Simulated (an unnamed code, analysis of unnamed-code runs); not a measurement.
## Preparing SrCl2 (Fm-3m) as a host crystal

Aim: the runs on the perfect crystal SrCl2 (Fm-3m) that a defect calculation needs first.

Program: the unnamed code. Level of theory: plane-wave PAW DFT, LDA; single point of the host's primitive cell on a dense mesh, in the first sound run; inputs show where later runs differ. Results are calculated unless marked as measured.

## (1) Set-up

Symmetry: Fm-3m, No. 225, cubic system. Conventional cell: a = 6.802 Å, b = 6.802 Å, c = 6.802 Å, α = 90.00°, β = 90.00°, γ = 90.00°. Nearest to Sr lie 8 Cl at 2.95 Å. Nearest to Cl lie 4 Sr at 2.95 Å. Farther neighbours and most contacts between anions are not listed.

## (2) Primitive cell on a dense mesh

A dense mesh gives the host's converged energy, against which the supercell's sampling is tested.

dense/input.yaml

```yaml
crystal:
  lattice:
    - [0.0, 3.4009588788, 3.4009588788]
    - [3.4009588788, 0.0, 3.4009588788]
    - [3.4009588788, 3.4009588788, 0.0]
  atoms:
    - { symbol: Sr, position: [0.0, 0.0, 0.0] }
    - { symbol: Cl, position: [0.75, 0.75, 0.75] }
    - { symbol: Cl, position: [0.25, 0.25, 0.25] }
basis:
  ecutwfc: 420
  xc_grid: 2
hamiltonian:
  xc: lda
kpoints:
  mp_grid: { grid: [7, 7, 7] }
scf:
  occupations: { method: fermi_dirac, width: 0.01 }
  max_iter: 80
```

Run with:

```console
dft run input.yaml --threads 4 --pin off --max-ram 7536MiB --backend cpu --events-out ev --progress --plain --runs-dir out
```

Numbers of over 12 decimals in the logs are rounded to 6 here.

Output:

```text
Engine: dft, x86_64-unknown-linux-gnu
Pseudopotentials: kind: paw
Pseudopotential: Sr, paw, valence charge 10, recommended cutoff 420 eV (normal), Sr.paw
Pseudopotential: Cl, paw, valence charge 7, recommended cutoff 420 eV (normal), Cl.paw
Functional definition: SPW92
  exchange = slater_x
  correlation = pw_c
Crystal: 3 atoms, lattice volume = 78.675 Å³
Basis set: ecut = 420 eV, 1471 PW (Γ), exchange–correlation on 72×72×72 points (8 copies of the dense FFT grid, shifted against one another)
Bands: 16, of which v1, the nominal top of the filled ones, is band 12 counted from 1 (11 counted from 0)
Symmetry: 48 space group operations
Space group: Fm-3m (ITA 225), of the structure as read, at distance tolerance 4.3e-5 Å
k-points: 20 of 343
Non-local potential: Sr, projectors of the file, l = 0: 3, l = 1: 2, l = 2: 2
Non-local potential: Cl, projectors of the file, l = 0: 2, l = 1: 2, l = 2: 2
PAW form: soft (Blöchl's): semilocal exchange-correlation on the pseudo side does not see the compensation charge
PAW frozen core: Sr, regenerated for the run's functional, and the local potential with it (the file was generated under x = pbe(κ = 0.804, μ = 0.219515), c = pbe(β = 0.066725))
PAW frozen core: Cl, regenerated for the run's functional, and the local potential with it (the file was generated under x = pbe(κ = 0.804, μ = 0.219515), c = pbe(β = 0.066725))
PAW one-centre angular grid: Sr, 110 points (default); XC on 64 Gauss nodes
PAW one-centre angular grid: Cl, 110 points (default); XC on 64 Gauss nodes
Initial density: superposition of atomic densities (neutral atoms: chi_scale 0, normalization atom), corrected by the library's trained network
Initial wavefunctions: pseudopotential atomic-orbital guess
Functional: x = slater, c = lda
SCF iter   1: F=—  HF=-5540.103121 eV  |F-HF|=—  |Δ(HF+E_count)|=         —  Δρ=6.45e-3  dr2=3.22e-2  ethr=1.77e-3  ⟨swp⟩=9.8  Hψ=2343  notcnv=0
preconditioner: auto → none  [insulator: Δε(μ)=5.092 eV  Ē_g=13.932 eV  σ=0.010 eV  W_gap=1.00  n_scr=14 (ndim 8)  ℏωp=19.6 eV  f_vac=0.075  D(μ)=0.00/eV (n_scr^D=0)  ε∞_Penn≈3.0]
SCF iter   2: F=—  HF=-5540.095199 eV  |F-HF|=—  |Δ(HF+E_count)|=   7.92e-3  Δρ=2.86e-3  dr2=2.81e-3  ethr=1.34e-4  ⟨swp⟩=2.9  Hψ=731  notcnv=0
SCF iter   3: F=—  HF=-5540.094638 eV  |F-HF|=—  |Δ(HF+E_count)|=   5.62e-4  Δρ=1.13e-3  dr2=5.12e-4  ethr=1.17e-5  ⟨swp⟩=2.9  Hψ=548  notcnv=0
SCF iter   4: F=—  HF=-5540.094523 eV  |F-HF|=—  |Δ(HF+E_count)|=   1.14e-4  Δρ=4.07e-5  dr2=4.65e-7  ethr=2.14e-6  ⟨swp⟩=2.0  Hψ=457  notcnv=0
SCF iter   5: F=—  HF=-5540.094527 eV  |F-HF|=—  |Δ(HF+E_count)|=   3.99e-6  Δρ=9.90e-6  dr2=2.85e-8  ethr=1.94e-9  ⟨swp⟩=2.8  Hψ=668  notcnv=0
SCF iter   6: F=-5540.094527 eV  HF=-5540.094527 eV  |F-HF|=9.92e-10  |Δ(HF+E_count)|=   6.13e-9  Δρ=2.63e-6  dr2=1.92e-9  ethr=1.19e-10  ⟨swp⟩=1.0  Hψ=904  notcnv=0
SCF 1 converged in 6 iterations: F = -5540.094527 eV  dr2 = 1.92e-9
  greatest PAW one-centre occupation: 0.986 electrons in one spin orbital (limit 2), on the Sr atom at site 0 (counted from 0), in its partial waves of l = 0
SCF converged after 6 iterations
Free energy (F): -5540.094527 eV
Harris-Foulkes:  -5540.094527 eV  (|F-HF|=9.92e-10)
Internal energy: -5540.094527 eV  (E = F + TS)
E sigma→0 (E₀):  -5540.094527 eV
Fermi energy:    6.182872 eV
--- Per-component energies (eV) ---
  E_band       = -135.247056
  E_kinetic    = 569.870325
  E_local      = -1140.826656  (includes V_loc(G=0)·N_el)
  E_nonlocal   = 266.562528
  E_hartree    = 307.897261
  E_xc         = -384.931410
  E_vxc        = -406.710023  (∫ρ·V_xc dr)
  E_paw        = -3847.715014  (= ΣΔE_a)
  E_vpaw       = -39.938394  (= ΣTr[D̂ρ^β])
  E_aug_tail   = 0.000198  (compensation charges beyond the density's cutoff)
  E_ewald      = -1311.626879
  E_core_change = 0.675119  (= ΣΔE_core)
  E_smearing   = -0.000000  (= −TS)
  E_closure    = 0.000000  (closes the sum)
  Σ components = -5540.094527   (vs F -5540.094527, Δ=0.00e0)
```

Wall time 0.4 s (4 threads of Intel Xeon Platinum 8488C (Sapphire Rapids), shared host); peak memory 0.33 GiB; 1.1 s of CPU time.

## (3) Self-consistent run

This step: plane-wave PAW DFT, LDA; single point of the defect-free supercell, a test of its k-points (unnamed code).

System of this step: SrCl2 (Fm-3m). The cell holds 81 atoms: 27 Sr and 54 Cl. Cell: a = 14.429 Å, b = 14.429 Å, c = 14.429 Å, α = 60.0°, β = 60.0°, γ = 60.0°.

pristine.sampling/input.yaml

```yaml
crystal:
  lattice:
    - [0.0, 10.2028766363, 10.2028766363]
    - [10.2028766363, 0.0, 10.2028766363]
    - [10.2028766363, 10.2028766363, 0.0]
  atoms:
    - { symbol: Sr, position: [0.0, 0.0, 0.0] }
    - { symbol: Cl, position: [0.25, 0.25, 0.25] }
    - { symbol: Cl, position: [0.0833333333, 0.0833333333, 0.0833333333] }
    - { symbol: Sr, position: [0.0, 0.0, 0.3333333333] }
    - { symbol: Cl, position: [0.25, 0.25, 0.5833333333] }
    - { symbol: Cl, position: [0.0833333333, 0.0833333333, 0.4166666667] }
    - { symbol: Sr, position: [0.0, 0.0, 0.6666666667] }
    - { symbol: Cl, position: [0.25, 0.25, 0.9166666667] }
    - { symbol: Cl, position: [0.0833333333, 0.0833333333, 0.75] }
    - { symbol: Sr, position: [0.0, 0.3333333333, 0.0] }
    - { symbol: Cl, position: [0.25, 0.5833333333, 0.25] }
    - { symbol: Cl, position: [0.0833333333, 0.4166666667, 0.0833333333] }
    - { symbol: Sr, position: [0.0, 0.3333333333, 0.3333333333] }
    - { symbol: Cl, position: [0.25, 0.5833333333, 0.5833333333] }
    - { symbol: Cl, position: [0.0833333333, 0.4166666667, 0.4166666667] }
    - { symbol: Sr, position: [0.0, 0.3333333333, 0.6666666667] }
    - { symbol: Cl, position: [0.25, 0.5833333333, 0.9166666667] }
    - { symbol: Cl, position: [0.0833333333, 0.4166666667, 0.75] }
    - { symbol: Sr, position: [0.0, 0.6666666667, 0.0] }
    - { symbol: Cl, position: [0.25, 0.9166666667, 0.25] }
    - { symbol: Cl, position: [0.0833333333, 0.75, 0.0833333333] }
    - { symbol: Sr, position: [0.0, 0.6666666667, 0.3333333333] }
    - { symbol: Cl, position: [0.25, 0.9166666667, 0.5833333333] }
    - { symbol: Cl, position: [0.0833333333, 0.75, 0.4166666667] }
    - { symbol: Sr, position: [0.0, 0.6666666667, 0.6666666667] }
    - { symbol: Cl, position: [0.25, 0.9166666667, 0.9166666667] }
    - { symbol: Cl, position: [0.0833333333, 0.75, 0.75] }
    - { symbol: Sr, position: [0.3333333333, 0.0, 0.0] }
    - { symbol: Cl, position: [0.5833333333, 0.25, 0.25] }
    - { symbol: Cl, position: [0.4166666667, 0.0833333333, 0.0833333333] }
    - { symbol: Sr, position: [0.3333333333, 0.0, 0.3333333333] }
    - { symbol: Cl, position: [0.5833333333, 0.25, 0.5833333333] }
    - { symbol: Cl, position: [0.4166666667, 0.0833333333, 0.4166666667] }
    - { symbol: Sr, position: [0.3333333333, 0.0, 0.6666666667] }
    - { symbol: Cl, position: [0.5833333333, 0.25, 0.9166666667] }
    - { symbol: Cl, position: [0.4166666667, 0.0833333333, 0.75] }
    - { symbol: Sr, position: [0.3333333333, 0.3333333333, 0.0] }
    - { symbol: Cl, position: [0.5833333333, 0.5833333333, 0.25] }
    - { symbol: Cl, position: [0.4166666667, 0.4166666667, 0.0833333333] }
    - { symbol: Sr, position: [0.3333333333, 0.3333333333, 0.3333333333] }
    - { symbol: Cl, position: [0.5833333333, 0.5833333333, 0.5833333333] }
    - { symbol: Cl, position: [0.4166666667, 0.4166666667, 0.4166666667] }
    - { symbol: Sr, position: [0.3333333333, 0.3333333333, 0.6666666667] }
    - { symbol: Cl, position: [0.5833333333, 0.5833333333, 0.9166666667] }
    - { symbol: Cl, position: [0.4166666667, 0.4166666667, 0.75] }
    - { symbol: Sr, position: [0.3333333333, 0.6666666667, 0.0] }
    - { symbol: Cl, position: [0.5833333333, 0.9166666667, 0.25] }
    - { symbol: Cl, position: [0.4166666667, 0.75, 0.0833333333] }
    - { symbol: Sr, position: [0.3333333333, 0.6666666667, 0.3333333333] }
    - { symbol: Cl, position: [0.5833333333, 0.9166666667, 0.5833333333] }
    - { symbol: Cl, position: [0.4166666667, 0.75, 0.4166666667] }
    - { symbol: Sr, position: [0.3333333333, 0.6666666667, 0.6666666667] }
    - { symbol: Cl, position: [0.5833333333, 0.9166666667, 0.9166666667] }
    - { symbol: Cl, position: [0.4166666667, 0.75, 0.75] }
    - { symbol: Sr, position: [0.6666666667, 0.0, 0.0] }
    - { symbol: Cl, position: [0.9166666667, 0.25, 0.25] }
    - { symbol: Cl, position: [0.75, 0.0833333333, 0.0833333333] }
    - { symbol: Sr, position: [0.6666666667, 0.0, 0.3333333333] }
    - { symbol: Cl, position: [0.9166666667, 0.25, 0.5833333333] }
    - { symbol: Cl, position: [0.75, 0.0833333333, 0.4166666667] }
    - { symbol: Sr, position: [0.6666666667, 0.0, 0.6666666667] }
    - { symbol: Cl, position: [0.9166666667, 0.25, 0.9166666667] }
    - { symbol: Cl, position: [0.75, 0.0833333333, 0.75] }
    - { symbol: Sr, position: [0.6666666667, 0.3333333333, 0.0] }
    - { symbol: Cl, position: [0.9166666667, 0.5833333333, 0.25] }
    - { symbol: Cl, position: [0.75, 0.4166666667, 0.0833333333] }
    - { symbol: Sr, position: [0.6666666667, 0.3333333333, 0.3333333333] }
    - { symbol: Cl, position: [0.9166666667, 0.5833333333, 0.5833333333] }
    - { symbol: Cl, position: [0.75, 0.4166666667, 0.4166666667] }
    - { symbol: Sr, position: [0.6666666667, 0.3333333333, 0.6666666667] }
    - { symbol: Cl, position: [0.9166666667, 0.5833333333, 0.9166666667] }
    - { symbol: Cl, position: [0.75, 0.4166666667, 0.75] }
    - { symbol: Sr, position: [0.6666666667, 0.6666666667, 0.0] }
    - { symbol: Cl, position: [0.9166666667, 0.9166666667, 0.25] }
    - { symbol: Cl, position: [0.75, 0.75, 0.0833333333] }
    - { symbol: Sr, position: [0.6666666667, 0.6666666667, 0.3333333333] }
    - { symbol: Cl, position: [0.9166666667, 0.9166666667, 0.5833333333] }
    - { symbol: Cl, position: [0.75, 0.75, 0.4166666667] }
    - { symbol: Sr, position: [0.6666666667, 0.6666666667, 0.6666666667] }
    - { symbol: Cl, position: [0.9166666667, 0.9166666667, 0.9166666667] }
    - { symbol: Cl, position: [0.75, 0.75, 0.75] }
basis:
  ecutwfc: 420
  xc_grid: 2
hamiltonian:
  xc: lda
kpoints:
  mp_grid: { grid: [1, 1, 1] }
scf:
  occupations: { method: fermi_dirac, width: 0.01 }
  max_iter: 80
```

Output:

```text
[...]
Crystal: 81 atoms, lattice volume = 2124.212 Å³
Basis set: ecut = 420 eV, 41391 PW (Γ), exchange–correlation on 200×200×200 points (8 copies of the dense FFT grid, shifted against one another)
Bands: 405, of which v1, the nominal top of the filled ones, is band 324 counted from 1 (323 counted from 0)
Symmetry: 1296 space group operations
[...]
k-points: 1
[...]
SCF iter   1: F=—  HF=-149582.776676 eV  |F-HF|=—  |Δ(HF+E_count)|=         —  Δρ=6.46e-3  dr2=8.84e-1  ethr=1.77e-3  ⟨swp⟩=13.0  Hψ=2364  notcnv=0  defer=42
[...]
SCF iter   3: F=—  HF=-149582.505001 eV  |F-HF|=—  |Δ(HF+E_count)|=   3.72e-2  Δρ=6.60e-4  dr2=8.36e-3  ethr=2.43e-5  ⟨swp⟩=3.0  Hψ=473  notcnv=0  defer=44
automatic band count: iteration 3 solves 375 bands in place of 405: the levels show a gap, and the empty bands left out lie too high to hold charge; the band table lists the bands solved (type scf.n_extra_bands for more)
SCF iter   4: F=—  HF=-149582.505120 eV  |F-HF|=—  |Δ(HF+E_count)|=   1.19e-4  Δρ=1.02e-4  dr2=3.03e-4  ethr=1.29e-6  ⟨swp⟩=3.0  Hψ=579  notcnv=0  defer=44
[...]
SCF iter   7: F=-149582.505498 eV  HF=-149582.505498 eV  |F-HF|=2.10e-8  |Δ(HF+E_count)|=   4.07e-7  Δρ=1.79e-6  dr2=7.26e-8  ethr=1.54e-10  ⟨swp⟩=3.0  Hψ=847  notcnv=0
SCF 1 converged in 7 iterations: F = -149582.505498 eV  dr2 = 7.26e-8
[...]
SCF converged after 7 iterations
Free energy (F): -149582.505498 eV
[...]
Internal energy: -149582.505498 eV  (E = F + TS)
E sigma→0 (E₀):  -149582.505498 eV
Fermi energy:    6.106569 eV
[...]
```

Run time: 8.7 s. Hardware: 4 threads; peak memory 2.3 GiB; 32 s of CPU time.

Numbers from this step:

| Property | Result |
| --- | --- |
| energy over dense mesh | 5.77e-4 eV/atom |

## (4) Defect free supercell relaxed from its symmetric sites

This cell, the one that will hold the defects, is built from the relaxed host. Symmetry fixes every atom, so this run gives the energy of the symmetric cell at the supercell's k-points, the reference for the test of stability.

This step: plane-wave PAW DFT, LDA; relaxation of the defect-free supercell from its symmetric sites (unnamed code).

pristine.symmetric/input.yaml, as its differences from pristine.sampling/input.yaml of step 3:

```diff
@@ -97 +97,12 @@
   max_iter: 80
+output:
+  forces: true
+relax:
+  f_tol: 0.01
+  max_steps: 60
+  escape_saddle: false
+checkpoint:
+  write: "../pristine.symmetric.run"
+  compress: false
+  write_wavefunctions: false
+  write_every: 100000
```

Output:

```text
[... repeated set-up lines and file paths are left out, and long positions are rounded to six places ...]
[...]
Crystal: 81 atoms, lattice volume = 2124.212 Å³
Basis set: ecut = 420 eV, 41391 PW (Γ), exchange–correlation on 200×200×200 points (8 copies of the dense FFT grid, shifted against one another)
Bands: 405, of which v1, the nominal top of the filled ones, is band 324 counted from 1 (323 counted from 0)
Symmetry: 1296 space group operations
[...]
k-points: 1
[...]
SCF iter   1: F=—  HF=-149582.776681 eV  |F-HF|=—  |Δ(HF+E_count)|=         —  Δρ=6.46e-3  dr2=8.84e-1  ethr=1.77e-3  ⟨swp⟩=13.0  Hψ=2364  notcnv=0  defer=42
[...]
SCF iter   7: F=-149582.505498 eV  HF=-149582.505498 eV  |F-HF|=1.94e-8  |Δ(HF+E_count)|=   4.08e-7  Δρ=1.57e-6  dr2=6.04e-8  ethr=1.54e-11  ⟨swp⟩=3.0  Hψ=1650  notcnv=0
SCF 1 converged in 7 iterations: F = -149582.505498 eV  dr2 = 6.04e-8
[...]
relax step   1: F+E_penalty+E_count = -149582.50549793 eV  Δ(F+E_penalty+E_count) = +0.000e0 eV  max|allowed force component| = 3.850e-24 eV/Å  Δτ_max = 0.0000 Å  (7 SCF iters, accepted)
NSCF: frozen V_eff on 1 k-points
the search or the solves at the SCF's close seem to have found levels that the self-consistency loop had missed (the run counts 3). By its estimate they hold under 1e-12 electrons; where the run keeps them, the occupations were computed again with them
SCF converged after 7 iterations
Free energy (F): -149582.505498 eV
[...]
Internal energy: -149582.505498 eV  (E = F + TS)
E sigma→0 (E₀):  -149582.505498 eV
Fermi energy:    6.106569 eV
[...]
--- Band table (eV) ---
[...]
--- Relaxed structure (1 steps of the walk, 1 accepted, 0 SCFs on fresh bases) ---
  F+E_penalty+E_count = -149582.50549793 eV   max|allowed force component| = 3.850e-24 eV/Å
  atoms:
    - { symbol: Sr, position: [0.0, 0.0, 0.0] }
    - { symbol: Cl, position: [0.25, 0.25, 0.25] }
    - { symbol: Cl, position: [0.083333, 0.083333, 0.083333] }
    - { symbol: Sr, position: [0.0, 0.0, 0.333333] }
    - { symbol: Cl, position: [0.25, 0.25, 0.583333] }
    - { symbol: Cl, position: [0.083333, 0.083333, 0.416667] }
    - { symbol: Sr, position: [0.0, 0.0, 0.666667] }
    - { symbol: Cl, position: [0.25, 0.25, 0.916667] }
    - { symbol: Cl, position: [0.083333, 0.083333, 0.75] }
    - { symbol: Sr, position: [0.0, 0.333333, 0.0] }
    - { symbol: Cl, position: [0.25, 0.583333, 0.25] }
    - { symbol: Cl, position: [0.083333, 0.416667, 0.083333] }
    - { symbol: Sr, position: [0.0, 0.333333, 0.333333] }
    - { symbol: Cl, position: [0.25, 0.583333, 0.583333] }
    - { symbol: Cl, position: [0.083333, 0.416667, 0.416667] }
    - { symbol: Sr, position: [-2.7755575615628914e-17, 0.333333, 0.666667] }
    - { symbol: Cl, position: [0.25, 0.583333, 0.916667] }
    - { symbol: Cl, position: [0.083333, 0.416667, 0.75] }
    - { symbol: Sr, position: [0.0, 0.666667, 0.0] }
    - { symbol: Cl, position: [0.25, 0.916667, 0.25] }
    - { symbol: Cl, position: [0.083333, 0.75, 0.083333] }
    - { symbol: Sr, position: [-5.551115123125783e-17, 0.666667, 0.333333] }
    - { symbol: Cl, position: [0.25, 0.916667, 0.583333] }
    - { symbol: Cl, position: [0.083333, 0.75, 0.416667] }
    - { symbol: Sr, position: [0.0, 0.666667, 0.666667] }
    - { symbol: Cl, position: [0.25, 0.916667, 0.916667] }
    - { symbol: Cl, position: [0.083333, 0.750000, 0.75] }
    - { symbol: Sr, position: [0.333333, 0.0, 0.0] }
    - { symbol: Cl, position: [0.583333, 0.25, 0.25] }
    - { symbol: Cl, position: [0.416667, 0.083333, 0.083333] }
    - { symbol: Sr, position: [0.333333, 0.0, 0.333333] }
    - { symbol: Cl, position: [0.583333, 0.25, 0.583333] }
    - { symbol: Cl, position: [0.416667, 0.083333, 0.416667] }
    - { symbol: Sr, position: [0.333333, -2.7755575615628914e-17, 0.666667] }
    - { symbol: Cl, position: [0.583333, 0.25, 0.916667] }
    - { symbol: Cl, position: [0.416667, 0.083333, 0.75] }
    - { symbol: Sr, position: [0.333333, 0.333333, 0.0] }
    - { symbol: Cl, position: [0.583333, 0.583333, 0.25] }
    - { symbol: Cl, position: [0.416667, 0.416667, 0.083333] }
    - { symbol: Sr, position: [0.333333, 0.333333, 0.333333] }
    - { symbol: Cl, position: [0.583333, 0.583333, 0.583333] }
    - { symbol: Cl, position: [0.416667, 0.416667, 0.416667] }
    - { symbol: Sr, position: [0.333333, 0.333333, 0.666667] }
    - { symbol: Cl, position: [0.583333, 0.583333, 0.916667] }
    - { symbol: Cl, position: [0.416667, 0.416667, 0.750000] }
    - { symbol: Sr, position: [0.333333, 0.666667, 0.0] }
    - { symbol: Cl, position: [0.583333, 0.916667, 0.25] }
    - { symbol: Cl, position: [0.416667, 0.750000, 0.083333] }
    - { symbol: Sr, position: [0.333333, 0.666667, 0.333333] }
    - { symbol: Cl, position: [0.583333, 0.916667, 0.583333] }
    - { symbol: Cl, position: [0.416667, 0.750000, 0.416667] }
    - { symbol: Sr, position: [0.333333, 0.666667, 0.666667] }
    - { symbol: Cl, position: [0.583333, 0.916667, 0.916667] }
    - { symbol: Cl, position: [0.416667, 0.750000, 0.750000] }
    - { symbol: Sr, position: [0.666667, 0.0, 0.0] }
    - { symbol: Cl, position: [0.916667, 0.25, 0.25] }
    - { symbol: Cl, position: [0.75, 0.083333, 0.083333] }
    - { symbol: Sr, position: [0.666667, -5.551115123125783e-17, 0.333333] }
    - { symbol: Cl, position: [0.916667, 0.25, 0.583333] }
    - { symbol: Cl, position: [0.75, 0.083333, 0.416667] }
    - { symbol: Sr, position: [0.666667, 0.0, 0.666667] }
    - { symbol: Cl, position: [0.916667, 0.25, 0.916667] }
    - { symbol: Cl, position: [0.750000, 0.083333, 0.75] }
    - { symbol: Sr, position: [0.666667, 0.333333, 0.0] }
    - { symbol: Cl, position: [0.916667, 0.583333, 0.25] }
    - { symbol: Cl, position: [0.750000, 0.416667, 0.083333] }
    - { symbol: Sr, position: [0.666667, 0.333333, 0.333333] }
    - { symbol: Cl, position: [0.916667, 0.583333, 0.583333] }
    - { symbol: Cl, position: [0.750000, 0.416667, 0.416667] }
    - { symbol: Sr, position: [0.666667, 0.333333, 0.666667] }
    - { symbol: Cl, position: [0.916667, 0.583333, 0.916667] }
    - { symbol: Cl, position: [0.750000, 0.416667, 0.750000] }
    - { symbol: Sr, position: [0.666667, 0.666667, 0.0] }
    - { symbol: Cl, position: [0.916667, 0.916667, 0.25] }
    - { symbol: Cl, position: [0.750000, 0.750000, 0.083333] }
    - { symbol: Sr, position: [0.666667, 0.666667, 0.333333] }
    - { symbol: Cl, position: [0.916667, 0.916667, 0.583333] }
    - { symbol: Cl, position: [0.750000, 0.750000, 0.416667] }
    - { symbol: Sr, position: [0.666667, 0.666667, 0.666667] }
    - { symbol: Cl, position: [0.916667, 0.916667, 0.916667] }
    - { symbol: Cl, position: [0.750000, 0.750000, 0.750000] }
```

The job ended after 15 s (4 threads; peak memory 2.4 GiB; 54 s of CPU time).

The forces vanish from the start, and no atom moves.

(Part 1 of 2 ends here.)

[Logs are printed without paths, hosts, clocks, repeated set-up lines and the standing remarks that a program may print on its own settings, such as how far it seeks lower states.]

[Hosts, paths, dates, database ids (printed as entryN), source tags and the programs' standing remarks are cut or masked in the printed files.]

[Runs of the host that timed out are not shown.]

[For some hosts the program warned that the k-mesh of the response run may be too coarse for force constants and the static dielectric constant; such warnings are not always shown.]
